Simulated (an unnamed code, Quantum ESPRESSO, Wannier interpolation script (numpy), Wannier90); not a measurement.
# CdAg: spin Hall conductivity from Wannier functions

Wanted: a Wannier model of CdAg with spin–orbit coupling and its spin Hall conductivity.

Main program and level: unnamed code; PBE, plane waves, spinors with spin–orbit coupling; Wannier interpolation.

Report form: the programs' logs are mostly left out.

**1. Set-up**

It takes space group Cmmm (No. 65, orthorhombic). The conventional cell has a = 3.361 Å, b = 4.799 Å, c = 4.693 Å, α = 90.00°, β = 90.00°, γ = 90.00°. Cd has 4 Ag at 2.89 Å and 4 Cd at 2.93 Å nearest. Ag has 4 Cd at 2.89 Å and 4 Ag at 2.93 Å nearest. Farther neighbours are not listed.

The cell is taken from the Materials Project. The cell comes from a database of computed structures and need not be a phase that has been made.

**2. SCF on spinors**

Without spin–orbit coupling the spin Hall conductivity of a non-magnetic crystal vanishes, so the run uses two-component states. It also sets the energy scale for the windows of the Wannier step. A path through the zone is solved too, as a test for the model.

input.yaml

```yaml
crystal:
  lattice:
    - [1.6806216, -2.39927887, 0.0]
    - [1.6806216, 2.39927887, 0.0]
    - [0.0, 0.0, 4.69335226]
  atoms:
    - { symbol: Cd, position: [0.5, 0.5, 0.5] }
    - { symbol: Ag, position: [0.0, 0.0, 0.0] }
kpoints:
  mp_grid: { grid: [8, 8, 5] }
  band_path:
    path:
      - [0.0, 0.0, 0.0]
      - [-0.5, 0.5, 0.0]
      - [-0.3726643698, 0.6273356302, 0.0]
      - [0.3726643698, 0.3726643698, 0.0]
      - [0.0, 0.0, 0.0]
      - [0.0, 0.0, 0.5]
    npoints: 15
scf:
  occupations: { method: fermi_dirac, width: 0.05 }
  n_extra_bands: 15
  max_iter: 120
  lower_state_search: "off"
hamiltonian:
  xc: pbe
  pseudopotentials: { kind: paw_fr, paw: { folder: soft_1 } }
magnetization:
  noncollinear: true
  spin_orbit: true
output:
  write_bands: true
  eigenvalues: true
checkpoint:
  write: ck
```

Run with:

```bash
$ dft run input.yaml --threads 4 --pin off --max-ram 9216MiB --backend cpu --events-out ev --progress --plain --runs-dir out
```

Wall time 6.3 s (4 threads of Intel Xeon Platinum 8375C at 2.90GHz (Ice Lake), shared host); peak memory 0.67 GiB; 23 s of CPU time.

Read from the output:

```yaml
fermi_energy: 16.49 eV
```

The run, held to time reversal, converged; its Fermi energy lies at 16.49 eV on this program's zero.

**3. The Wannier set**

Hall sums need up to millions of k-points, far too many to solve directly. Wannier functions carry the Hamiltonian from a coarse mesh to any point. States in the frozen window are kept exactly on the mesh, and the wide outer window gives the s and p orbitals states to project on.

Trial orbitals: Cd 5s, Cd 5p, Cd 4d, Ag 5s, Ag 5p and Ag 4d (36 spinor functions). The windows are counted from the Fermi energy of the run before: outer to 35.0 eV above it, frozen to 3.0 eV.

input.yaml, the sections that differ from step 2:

```yaml
kpoints:
  mp_grid: { grid: [8, 8, 5] }
checkpoint:
  read: ck
output:
  wannier:
    kmesh: [5, 5, 3]
    projections:
      - { species: Cd, l: s, shell: 5 }
      - { species: Cd, l: p, shell: 5 }
      - { species: Cd, l: d, shell: 4 }
      - { species: Ag, l: s, shell: 5 }
      - { species: Ag, l: p, shell: 5 }
      - { species: Ag, l: d, shell: 4 }
    seedname: w
    disentanglement: { window: [6.21, 51.53], frozen_window: [6.21, 19.49] }
# crystal, scf, hamiltonian, magnetization: as in step 2
```

The job ended after 16 s (4 threads; peak memory 0.87 GiB; 49 s of CPU time).

The run wrote the overlaps, projections and energies for the next step.

**4. Sums over the zone**

Now the model is summed over the zone. Several meshes show the convergence; the finer ones use the symmetry of the state to skip equivalent points.

A script picks the subspace from the projections, lowers the spread by a short descent, and takes spin and orbital operators from the orthonormalised projections. Pairs of states closer than 0.02 eV are damped in the spin and orbital sums (the key broadening serves the optics alone). Meshes are rounded to multiples of the Wannier mesh, and the results are averaged over the point group, which imposes its zeros and equalities. The tops of the windows are set anew from the energies on the Wannier mesh. 

berry.in

```
seed = w
model = projections
fermi_energy = 16.49282
temperature = 300
threads = 4
electrons = 23
meshes = 25 25 15  50 50 30  75 75 45
reduce_mesh = true
outer_window = 6.21 50.05
frozen_window = 6.21 19.49
subspace_iterations = 15
spread_steps = 150
start = atomic
broadening = 0.05
bands_file = bands.tsv
path = 0 0 0  -0.5 0.5 0  -0.37266437 0.62733563 0  0.37266437 0.37266437 0  0 0 0  0 0 0.5
check_window = 1.5
```

Run with:

```bash
$ python berry.py berry.in
```

Run time: 54 s. Hardware: 4 threads; peak memory 0.42 GiB; 3.2 min of CPU time.

The model misses the run's bands near the Fermi energy by more than 50 meV r.m.s. or 400 meV, so its sums are not taken as properties.

This step gave:

| Quantity | Value |
| --- | --- |
| least singular value of the projections | 0.1082 |
| miss along the path near the Fermi energy, r.m.s. | 0.06854 eV |
| miss along the path near the Fermi energy, largest | 0.1725 eV |

**5. Outcome**

| Property | Result |
| --- | --- |
| Hall conductivities | none obtained |

No Hall value is taken from this chain: the model missed its limits, as told above.

[Logs and program files are shortened in this print: banners, set-up blocks, solver, clock and traceback lines can be left out without a mark of their own.]

[Logs are printed without paths, hosts, clocks, repeated set-up lines and the standing remarks that a program may print on its own settings, such as how far it seeks lower states.]

[Hosts, paths, dates, database ids (printed as entryN), source tags and the programs' standing remarks are cut or masked in the printed files.]

[Where a cell is said to come from a database of computed structures, the database is the Materials Project.]

[Lattice constants of own cells that a recipe calls measured were typed without a cited source.]

[This study's Quantum ESPRESSO runs used version 7.5.]
